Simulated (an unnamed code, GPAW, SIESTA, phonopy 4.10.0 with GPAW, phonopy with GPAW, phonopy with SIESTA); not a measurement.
# BaZrO3 (Pm-3m): frozen phonons in the unit cell

Is this structure of BaZrO3 (Pm-3m) stable at the zone centre, and do the programs agree?

Main program and level: GPAW 26.7.0; DFT LDA, scalar-relativistic, plane waves, GPAW PAW setups (first level).

**1. The structure**

The structure is cubic, space group Pm-3m (No. 221). Conventional cell: a = 4.191 Å, b = 4.191 Å, c = 4.191 Å, α = 90.00°, β = 90.00°, γ = 90.00°. Ba has 12 O at 2.96 Å nearest. Nearest to Zr lie 6 O at 2.10 Å. O has 2 Zr at 2.10 Å and 4 Ba at 2.96 Å nearest. Farther neighbours and most contacts between anions are not listed.

**2. A first look**

A cheap run with smearing and empty bands tells whether the crystal has a gap, which sets the smearing width and the k meshes later on.

This step: DFT LDA, scalar-relativistic, plane waves, PAW (unnamed code).

File input.yaml:

```yaml
crystal:
  lattice:
    - [4.19134, 0.0, 0.0]
    - [0.0, 4.19134, 0.0]
    - [0.0, 0.0, 4.19134]
  atoms:
    - { symbol: Ba, position: [0.0, 0.0, 0.0] }
    - { symbol: Zr, position: [0.5, 0.5, 0.5] }
    - { symbol: O, position: [0.0, 0.5, 0.5] }
    - { symbol: O, position: [0.5, 0.0, 0.5] }
    - { symbol: O, position: [0.5, 0.5, 0.0] }
kpoints:
  mp_grid: { grid: [4, 4, 4] }
hamiltonian:
  xc: lda
scf:
  occupations: { method: gaussian, width: 0.1 }
output:
  forces: true
  stress: true
  eigenvalues: true
```

Run with:

```bash
$ dft run input.yaml --threads 4 --pin off --max-ram 9216MiB --backend cpu --events-out ev --progress --plain --runs-dir out
```

Numbers of over 12 decimals in the logs are rounded to 6 here.

Output:

```text
Engine: dft, x86_64-unknown-linux-gnu
Pseudopotentials: kind: paw
Pseudopotential: Ba, paw, valence charge 10, recommended cutoff 420 eV (normal), Ba.paw
Pseudopotential: Zr, paw, valence charge 12, recommended cutoff 420 eV (normal), Zr.paw
Pseudopotential: O, paw, valence charge 6, recommended cutoff 420 eV (normal), O.paw
Functional definition: SPW92
  exchange = slater_x
  correlation = pw_c
Crystal: 5 atoms, lattice volume = 73.631 Å³
Basis set: ecut = 420 eV, 1419 PW (Γ)
Bands: 25, of which v1, the nominal top of the filled ones, is band 20 counted from 1 (19 counted from 0)
Symmetry: 48 space group operations
Space group: Pm-3m (ITA 221), of the structure as read, at distance tolerance 4.2e-5 Å
k-points: 10 of 64
Non-local potential: Ba, projectors of the file, l = 0: 3, l = 1: 2, l = 2: 2, l = 3: 2
Non-local potential: Zr, projectors of the file, l = 0: 3, l = 1: 2, l = 2: 2, l = 3: 2
[...]
--- Forces (eV/Å), atoms counted from 1 ---
  atom   1  Ba     0.00000000     0.00000000     0.00000000
  atom   2  Zr     0.00000000    -0.00000000     0.00000000
  atom   3  O      0.00000000     0.00000000     0.00000000
  atom   4  O      0.00000000    -0.00000000     0.00000000
  atom   5  O      0.00000000    -0.00000000     0.00000000
  max |Σ_I F_I| component: 4.02e-29 eV/Å
--- Stress (GPa, compression-positive) ---
       -5.151245       0.000000      -0.000000
        0.000000      -5.151245       0.000000
        0.000000       0.000000      -5.151245
  P = ⅓ Tr σ = -5.1512 GPa (-51.512 kbar)
--- Band table (eV; the first three rows and the last of 10) ---
  k-point 0: bands = [... 16 lower, 8.4309, 9.2545, 9.2545, 9.2545, 12.5712, 12.5712, 12.5712, 14.0687, ... 1 higher]
  k-point 1: bands = [... 16 lower, 8.0685, 8.1756, 9.1049, 9.1049, 12.7418, 13.7849, 13.7849, 14.9266, ... 1 higher]
  k-point 2: bands = [... 16 lower, 7.6957, 7.7628, 9.0217, 9.0217, 12.9421, 15.1113, 15.1113, 15.8737, ... 1 higher]
  k-point 9: bands = [... 16 lower, 6.9334, 9.4472, 9.4472, 9.4472, 15.4563, 15.4563, 15.4563, 16.4104, ... 1 higher]
[key lines of the parts left out:]
SCF converged after 6 iterations
Free energy (F): -11532.342736 eV
Fermi energy:    11.009187 eV
```

Wall time 4.4 s (4 threads of AMD EPYC 9R45 (Zen 5), shared host); peak memory 0.47 GiB.

Worked out from the results:

| Quantity | Value |
| --- | --- |
| pressure | -5.151 GPa |
| gap on the k-mesh | 3.124 eV |
| volume per atom | 14.73 Å³ |

A gap of 3.1 eV opens on this mesh, so the crystal is taken as an insulator; the start stands at -5.2 GPa.

**3. Relaxing the cell, GPAW LDA**

A level has its own equilibrium cell, which is sought here; levels that aren't relaxed below take the first one's cell. Plane waves don't move with the atoms and converge with the cutoff; the PAW setups add fixed atomic parts.

This step: DFT LDA, scalar-relativistic, plane waves, GPAW PAW setups (GPAW 26.7.0).

File relax.py:

```python
import os
import numpy as np
from ase.io import read, write
from gpaw import GPAW, PW, FermiDirac
from ase.constraints import FixSymmetry
from ase.optimize import BFGS
from ase.filters import FrechetCellFilter

def calculator(label):
    return GPAW(mode=PW(850), xc='LDA', kpts={'size': (6, 6, 6), 'gamma': True}, occupations=FermiDirac(0.01),
                convergence={'forces': 1e-4, 'density': 1e-7}, maxiter=200, txt=label + '.txt')

atoms = read('POSCAR')
atoms.set_constraint(FixSymmetry(atoms, symprec=1e-3))
atoms.calc = calculator('relax')
opt = BFGS(FrechetCellFilter(atoms), trajectory='relax.traj')
if not opt.run(fmax=0.002, steps=80):
    raise RuntimeError('relaxation not converged')
print('cell', atoms.cell.cellpar().round(4), 'volume per atom', round(atoms.get_volume() / len(atoms), 4))
```

File POSCAR:

```
Ba Zr O 
 1.0000000000000000
     4.1913400000000003    0.0000000000000000    0.0000000000000000
     0.0000000000000000    4.1913400000000003    0.0000000000000000
     0.0000000000000000    0.0000000000000000    4.1913400000000003
 Ba  Zr  O  
   1   1   3
Direct
  0.0000000000000000  0.0000000000000000  0.0000000000000000
  0.5000000000000000  0.5000000000000000  0.5000000000000000
  0.0000000000000000  0.5000000000000000  0.5000000000000000
  0.5000000000000000  0.0000000000000000  0.5000000000000000
  0.5000000000000000  0.5000000000000000  0.0000000000000000
```

Run with:

```bash
$ mpirun -n 4 gpaw python relax.py
```

Output:

```text
[clock times left out]
Step          Energy          fmax
BFGS:    0      -45.531467        0.538191
BFGS:    1      -45.543030        0.472290
BFGS:    2      -45.580213        0.022190
BFGS:    3      -45.580308        0.000870
cell [ 4.1411  4.1411  4.1411 90.     90.     90.    ] volume per atom 14.2027
cell [ 4.1411  4.1411  4.1411 90.     90.     90.    ] volume per atom 14.2027
cell [ 4.1411  4.1411  4.1411 90.     90.     90.    ] volume per atom 14.2027
cell [ 4.1411  4.1411  4.1411 90.     90.     90.    ] volume per atom 14.2027
```

Step by step:

```
step  energy less that of the first step (eV)  volume (Å³)
   1                                   0.0000        73.63
   2                                  -0.0116        73.29
   3                                  -0.0487        70.91
   4                                  -0.0488        71.01
```

```
conventional cell, symmetrised  before  after  change
                         a (Å)   4.191  4.141  -1.2 %
                         b (Å)   4.191  4.141  -1.2 %
                         c (Å)   4.191  4.141  -1.2 %
              volume (Å³/atom)   14.73  14.20  -3.6 %
```

Final coordinates:

```
Ba Zr O
1.0
     4.14108    0.00000    0.00000
     0.00000    4.14108    0.00000
     0.00000    0.00000    4.14108
Ba Zr O
1 1 3
Direct
  0.00000 0.00000 0.00000
  0.50000 0.50000 0.50000
  0.00000 0.50000 0.50000
  0.50000 0.00000 0.50000
  0.50000 0.50000 0.00000
```

Worked out from the results:

| Property | Result |
| --- | --- |
| volume per atom | 14.20 Å³ |

The cutoff is raised for this step, since the stress converges more slowly than the forces and a low one would shrink the cell.

**4. Forces on displaced atoms, GPAW LDA (own cell)**

At the zone centre all cells move alike, so single atoms of the unit cell are moved, by 0.02 Å along the few directions that symmetry leaves unlike.

File forces.py:

```python
import os
import numpy as np
from ase.io import read, write
from gpaw import GPAW, PW, FermiDirac
from glob import glob
from ase.parallel import parprint, world

def calculator(label):
    return GPAW(mode=PW(600), xc='LDA', kpts={'size': (6, 6, 6), 'gamma': True}, occupations=FermiDirac(0.01),
                convergence={'forces': 1e-4, 'density': 1e-7}, maxiter=200, txt=label + '.txt')

forces = []
for name in sorted(glob('POSCAR-*')):
    atoms = read(name, format='vasp')
    atoms.calc = calculator(name.replace('POSCAR', 'disp'))
    forces.append(atoms.get_forces())
    parprint(name, 'energy', round(atoms.get_potential_energy(), 6), 'eV  largest force', round(float(abs(forces[-1]).max()), 5), 'eV/A', flush=True)
if world.rank == 0:
    np.save('forces.npy', np.array(forces))
```

File POSCAR:

```
Ba Zr O 
 1.0000000000000000
     4.1410824999999987    0.0000000000000000    0.0000000000000000
     0.0000000000000000    4.1410824999999987    0.0000000000000000
     0.0000000000000000    0.0000000000000000    4.1410824999999987
 Ba  Zr  O  
   1   1   3
Direct
  0.0000000000000000  0.0000000000000000  0.0000000000000000
  0.5000000000000000  0.5000000000000000  0.5000000000000000
  0.0000000000000000  0.5000000000000000  0.5000000000000000
  0.5000000000000000  0.0000000000000000  0.5000000000000000
  0.5000000000000000  0.5000000000000000  0.0000000000000000
```

File displace.py:

```python
import phonopy
from phonopy.interface.calculator import read_crystal_structure, write_supercells_with_displacements

cell, info = read_crystal_structure('POSCAR', interface_mode='vasp')
ph = phonopy.Phonopy(cell, supercell_matrix=[1, 1, 1], primitive_matrix='P')
ph.generate_displacements(distance=0.02)
write_supercells_with_displacements('vasp', ph.supercell, ph.supercells_with_displacements)
ph.save('phonopy_disp.yaml')
print(len(ph.supercells_with_displacements), 'displaced supercells of', len(ph.supercell), 'atoms')
```

Run with:

```bash
$ python displace.py
$ mpirun -n 4 gpaw python forces.py
```

Output:

```text
POSCAR-001 energy -45.315486 eV  largest force 0.0793 eV/A
POSCAR-002 energy -45.314592 eV  largest force 0.16925 eV/A
POSCAR-003 energy -45.31478 eV  largest force 0.17748 eV/A
```

Worked out from the results:

```yaml
net_force_left_over_by_displaced_cell: 0, 0, 7.00e-5 eV/Å
```

The largest force components lie between 0.079 and 0.18 eV/Å. The forces are taken at 600 eV, well under the cutoff of the relaxation, so they carry a larger basis error.

**5. From forces to phonons, GPAW LDA (own cell)**

Forces over shifts give the constants, symmetry fills in the rest, and the drift of the forces is removed so that the acoustic modes vanish at Γ.

File phonons.py:

```python
import numpy as np
import phonopy

ph = phonopy.load('phonopy_disp.yaml', produce_fc=False, is_nac=False)
f = np.load('forces.npy')
ph.forces = f - f.mean(axis=1, keepdims=True)
ph.produce_force_constants()
ph.symmetrize_force_constants()
ph.run_qpoints([[0, 0, 0]])
print('THz', np.round(ph.qpoints.frequencies[0], 3))
ph.set_irreps([0, 0, 0], degeneracy_tolerance=0.05)
ph.show_irreps()
```

Run with:

```bash
$ python phonons.py
```

Output:

```text
THz [-0.    -0.    -0.     3.134  3.134  3.134  5.383  5.383  5.383  5.62
  5.62   5.62  15.033 15.033 15.033]

-------------------------------
  Irreducible representations
-------------------------------
q-point: [0. 0. 0.]
Point group: m-3m
Point group at q-point: m-3m

Original rotation matrices:

     1         2         3         4         5         6
 --------  --------  --------  --------  --------  --------
  1  0  0  -1  0  0   0 -1  0   0  1  0  -1  0  0   1  0  0
  0  1  0   0 -1  0   1  0  0  -1  0  0   0 -1  0   0  1  0
  0  0  1   0  0 -1   0  0  1   0  0 -1   0  0  1   0  0 -1

     7         8         9        10        11        12
 --------  --------  --------  --------  --------  --------
  0  1  0   0 -1  0   1  0  0  -1  0  0   0 -1  0   0  1  0
 -1  0  0   1  0  0   0 -1  0   0  1  0  -1  0  0   1  0  0
  0  0  1   0  0 -1   0  0 -1   0  0  1   0  0 -1   0  0  1

    13        14        15        16        17        18
 --------  --------  --------  --------  --------  --------
 -1  0  0   1  0  0   0  1  0   0 -1  0   0  0  1   0  0 -1
  0  1  0   0 -1  0   1  0  0  -1  0  0   1  0  0  -1  0  0
  0  0 -1   0  0  1   0  0 -1   0  0  1   0  1  0   0 -1  0

    19        20        21        22        23        24
 --------  --------  --------  --------  --------  --------
  0  0  1   0  0 -1   0  0  1   0  0 -1   0  0  1   0  0 -1
  0 -1  0   0  1  0  -1  0  0   1  0  0   0  1  0   0 -1  0
  1  0  0  -1  0  0   0 -1  0   0  1  0  -1  0  0   1  0  0

    25        26        27        28        29        30
 --------  --------  --------  --------  --------  --------
  0  0 -1   0  0  1   0  0 -1   0  0  1   0  0 -1   0  0  1
  1  0  0  -1  0  0   0 -1  0   0  1  0  -1  0  0   1  0  0
  0 -1  0   0  1  0  -1  0  0   1  0  0   0  1  0   0 -1  0

    31        32        33        34        35        36
 --------  --------  --------  --------  --------  --------
  0  0 -1   0  0  1   0  1  0   0 -1  0   1  0  0  -1  0  0
[...]
37        38        39        40        41        42
 --------  --------  --------  --------  --------  --------
[...]
43        44        45        46        47        48
 --------  --------  --------  --------  --------  --------
[...]
Transformation matrix:

 1.000  0.000  0.000
 0.000  1.000  0.000
 0.000  0.000  1.000

Rotation matrices after transformation matrix:

     E         i        C4        S4       C4^2       sgh
 --------  --------  --------  --------  --------  --------
[...]
C4        S4       C4^2       sgh       C2        sgd
 --------  --------  --------  --------  --------  --------
[...]
C4^2       sgh       C2        sgd       C3        S6
 --------  --------  --------  --------  --------  --------
[...]
C2        sgd       C3        S6        C4        S4
 --------  --------  --------  --------  --------  --------
[...]
C3        S6        C2        sgd       C3        S6
 --------  --------  --------  --------  --------  --------
[...]
C4        S4        C3        S6        C4        S4
 --------  --------  --------  --------  --------  --------
[...]
0  1  0   0 -1  0   0  0  1   0  0 -1   0  0  1   0  0 -1
  1  0  0  -1  0  0   1  0  0  -1  0  0   0 -1  0   0  1  0

    C3        S6        C2        sgd       C3        S6
 --------  --------  --------  --------  --------  --------
  0 -1  0   0  1  0  -1  0  0   1  0  0   0 -1  0   0  1  0
  0  0  1   0  0 -1   0  0  1   0  0 -1   0  0 -1   0  0  1
 -1  0  0   1  0  0   0  1  0   0 -1  0   1  0  0  -1  0  0

    C2        sgd       C3        S6        C4        S4
 --------  --------  --------  --------  --------  --------
 -1  0  0   1  0  0   0  1  0   0 -1  0   1  0  0  -1  0  0
  0  0 -1   0  0  1   0  0 -1   0  0  1   0  0 -1   0  0  1
  0 -1  0   0  1  0  -1  0  0   1  0  0   0  1  0   0 -1  0

Character table:

  1 (   0.000): T1u
    ( 3,   0.0) ( 3, 180.0) ( 1,   0.0) ( 1, 180.0) ( 1, 180.0) ( 1,   0.0)
    ( 1,   0.0) ( 1, 180.0) ( 1, 180.0) ( 1,   0.0) ( 1, 180.0) ( 1,   0.0)
    ( 1, 180.0) ( 1,   0.0) ( 1, 180.0) ( 1,   0.0) ( 0,   0.0) ( 0,   0.0)
    ( 1, 180.0) ( 1,   0.0) ( 0,   0.0) ( 0,   0.0) ( 1,   0.0) ( 1, 180.0)
    ( 0,   0.0) ( 0,   0.0) ( 1, 180.0) ( 1,   0.0) ( 0,   0.0) ( 0,   0.0)
    ( 1,   0.0) ( 1, 180.0) ( 0,   0.0) ( 0,   0.0) ( 1,   0.0) ( 1, 180.0)
    ( 0,   0.0) ( 0,   0.0) ( 1, 180.0) ( 1,   0.0) ( 0,   0.0) ( 0,   0.0)
    ( 1, 180.0) ( 1,   0.0) ( 0,   0.0) ( 0,   0.0) ( 1,   0.0) ( 1, 180.0)

  4 (   3.134): T1u
    ( 3,   0.0) ( 3, 180.0) ( 1,   0.0) ( 1, 180.0) ( 1, 180.0) ( 1,   0.0)
    ( 1,   0.0) ( 1, 180.0) ( 1, 180.0) ( 1,   0.0) ( 1, 180.0) ( 1,   0.0)
    ( 1, 180.0) ( 1,   0.0) ( 1, 180.0) ( 1,   0.0) ( 0,   0.0) ( 0,   0.0)
    ( 1, 180.0) ( 1,   0.0) ( 0,   0.0) ( 0,   0.0) ( 1,   0.0) ( 1, 180.0)
    ( 0,   0.0) ( 0,   0.0) ( 1, 180.0) ( 1,   0.0) ( 0,   0.0) ( 0,   0.0)
    ( 1,   0.0) ( 1, 180.0) ( 0,   0.0) ( 0,   0.0) ( 1,   0.0) ( 1, 180.0)
    ( 0,   0.0) ( 0,   0.0) ( 1, 180.0) ( 1,   0.0) ( 0,   0.0) ( 0,   0.0)
    ( 1, 180.0) ( 1,   0.0) ( 0,   0.0) ( 0,   0.0) ( 1,   0.0) ( 1, 180.0)

  7 (   5.383): T2u
[...]
10 (   5.620): T1u
[...]
13 (  15.033): T1u
    ( 3,   0.0) ( 3, 180.0) ( 1,   0.0) ( 1, 180.0) ( 1, 180.0) ( 1,   0.0)
    ( 1,   0.0) ( 1, 180.0) ( 1, 180.0) ( 1,   0.0) ( 1, 180.0) ( 1,   0.0)
    ( 1, 180.0) ( 1,   0.0) ( 1, 180.0) ( 1,   0.0) ( 0,   0.0) ( 0,   0.0)
    ( 1, 180.0) ( 1,   0.0) ( 0,   0.0) ( 0,   0.0) ( 1,   0.0) ( 1, 180.0)
    ( 0,   0.0) ( 0,   0.0) ( 1, 180.0) ( 1,   0.0) ( 0,   0.0) ( 0,   0.0)
    ( 1,   0.0) ( 1, 180.0) ( 0,   0.0) ( 0,   0.0) ( 1,   0.0) ( 1, 180.0)
    ( 0,   0.0) ( 0,   0.0) ( 1, 180.0) ( 1,   0.0) ( 0,   0.0) ( 0,   0.0)
    ( 1, 180.0) ( 1,   0.0) ( 0,   0.0) ( 0,   0.0) ( 1,   0.0) ( 1, 180.0)
```

Worked out from the results:

```yaml
highest_optical_zone_centre_mode_no_lo_to_term: 501.4 cm⁻¹
lowest_optical_zone_centre_mode: 104.6 cm⁻¹
```

No LO-TO term; unit eigenvectors of the mass-weighted matrix. The modes at Γ (shares of kinetic energy by element, %):

```
mode  frequency (cm⁻¹)  symmetry  Ba %  Zr %  O %
   1               0.0       T1u    50    33   17
   2               0.0       T1u    50    33   17
   3               0.0       T1u    50    33   17
   4             104.6       T1u    41     8   51
   5             104.6       T1u    41     8   51
   6             104.6       T1u    41     8   51
   7             179.6       T2u     0     0  100
   8             179.6       T2u     0     0  100
   9             179.6       T2u     0     0  100
  10             187.5       T1u     9    57   34
  11             187.5       T1u     9    57   34
  12             187.5       T1u     9    57   34
  13             501.5       T1u     0     2   98
  14             501.5       T1u     0     2   98
  15             501.5       T1u     0     2   98
```

Displacements in mode 6 (104.6 cm⁻¹), the largest set to 1:
```
Ba1  0.00  0.48  0.03
Zr2  0.00 -0.26 -0.02
O3   0.00 -1.00 -0.06
O4   0.00 -0.62 -0.06
O5   0.00 -1.00 -0.04
```

Displacements in mode 14 (501.5 cm⁻¹), the largest set to 1:
```
Ba1  0.00  0.00 -0.01
Zr2  0.00  0.00 -0.06
O3   0.00  0.00 -0.29
O4   0.00 -0.01 -0.29
O5   0.00  0.00  1.00
```

The lowest optical mode at Γ lies at 105 cm⁻¹.

**6. Relaxing the cell, SIESTA LDA DZP**

A level has its own equilibrium cell, which is sought here; levels that aren't relaxed below take the first one's cell. Strictly confined atomic orbitals (DZP) keep the basis small; forces then carry an error of the basis and a ripple from the real-space grid.

This step: DFT LDA, numerical atomic orbitals (DZP), PseudoDojo norm-conserving pseudopotentials converted to PSML (SIESTA 5.4.2).

File relax.py:

```python
import os
import numpy as np
from ase.io import read, write
from ase.units import Rydberg
from ase.calculators.siesta import Siesta
from ase.calculators.siesta.parameters import Species
from ase.constraints import FixSymmetry
from ase.optimize import BFGS
from ase.filters import FrechetCellFilter

def calculator(label):
    return Siesta(label='siesta', directory=label, command='mpirun -n 4 siesta < PREFIX.fdf > PREFIX.out', xc='PW92', basis_set='DZP',
                  energy_shift=0.005 * Rydberg, mesh_cutoff=800 * Rydberg, spin='non-polarized', pseudo_path=os.path.abspath('pseudo'), symlink_pseudos=True,
                  species=[Species(symbol=e, basis_set='DZP', pseudopotential=e + '.psml') for e in ['Ba', 'Zr', 'O']],
                  fdf_arguments={'kgrid.MonkhorstPack': ['6 0 0 0.0', '0 6 0 0.0', '0 0 6 0.0'], 'SCF.DM.Tolerance': 1e-6, 'MaxSCFIterations': 200, 'SCF.MustConverge': True,
                                 'ElectronicTemperature': '0.01 eV', 'SCF.Mixer.Weight': 0.2, 'SCF.Mixer.History': 8, 'Diag.ParallelOverK': True,
                                 'Grid.CellSampling': ['0.5 0.5 0.0', '0.5 0.0 0.5', '0.0 0.5 0.5']})

atoms = read('POSCAR')
atoms.set_constraint(FixSymmetry(atoms, symprec=1e-3))
atoms.calc = calculator('relax')
opt = BFGS(FrechetCellFilter(atoms), trajectory='relax.traj')
if not opt.run(fmax=0.002, steps=80):
    raise RuntimeError('relaxation not converged')
print('cell', atoms.cell.cellpar().round(4), 'volume per atom', round(atoms.get_volume() / len(atoms), 4))
```

POSCAR is that of step 4.

Run with:

```bash
$ python relax.py
```

Output:

```text
[clock times left out]
Step          Energy          fmax
BFGS:    0    -3500.822551        0.495709
BFGS:    1    -3500.832355        0.428176
BFGS:    2    -3500.861577        0.009518
BFGS:    3    -3500.861591        0.000552
cell [ 4.1852  4.1852  4.1852 90.     90.     90.    ] volume per atom 14.6616
```

Hardware: 4 MPI ranks.

Relaxation path:

```
step  energy less that of the first step (eV)  volume (Å³)
   1                                   0.0000        71.01
   2                                  -0.0098        71.32
   3                                  -0.0390        73.26
   4                                  -0.0390        73.31
```

```
conventional cell, symmetrised  before  after  change
                         a (Å)   4.141  4.185  +1.1 %
                         b (Å)   4.141  4.185  +1.1 %
                         c (Å)   4.141  4.185  +1.1 %
              volume (Å³/atom)   14.20  14.66  +3.2 %
```

The relaxed structure:

```cif
data_structure
_symmetry_space_group_name_H-M 'P 1'
_symmetry_Int_Tables_number 1
_cell_length_a 4.1852
_cell_length_b 4.1852
_cell_length_c 4.1852
_cell_angle_alpha 90.000
_cell_angle_beta 90.000
_cell_angle_gamma 90.000
_cell_volume 73.31
loop_
_atom_site_label
_atom_site_type_symbol
_atom_site_fract_x
_atom_site_fract_y
_atom_site_fract_z
_atom_site_occupancy
Ba1 Ba 0.00000 0.00000 0.00000 1
Zr2 Zr 0.50000 0.50000 0.50000 1
O3 O 0.00000 0.50000 0.50000 1
O4 O 0.50000 0.00000 0.50000 1
O5 O 0.50000 0.50000 0.00000 1
```

Worked out from the results:

```yaml
volume_per_atom: 14.66 Å³
```

Its volume is 3.2 % above that of the first level.

(Part 1 of 2 ends here.)

[Host names and launcher messages were left out of these logs when they were recorded.]

[Logs are printed without paths, hosts, clocks, repeated set-up lines and the standing remarks that a program may print on its own settings, such as how far it seeks lower states.]

[Hosts, paths, dates, database ids (printed as entryN), source tags and the programs' standing remarks are cut or masked in the printed files.]
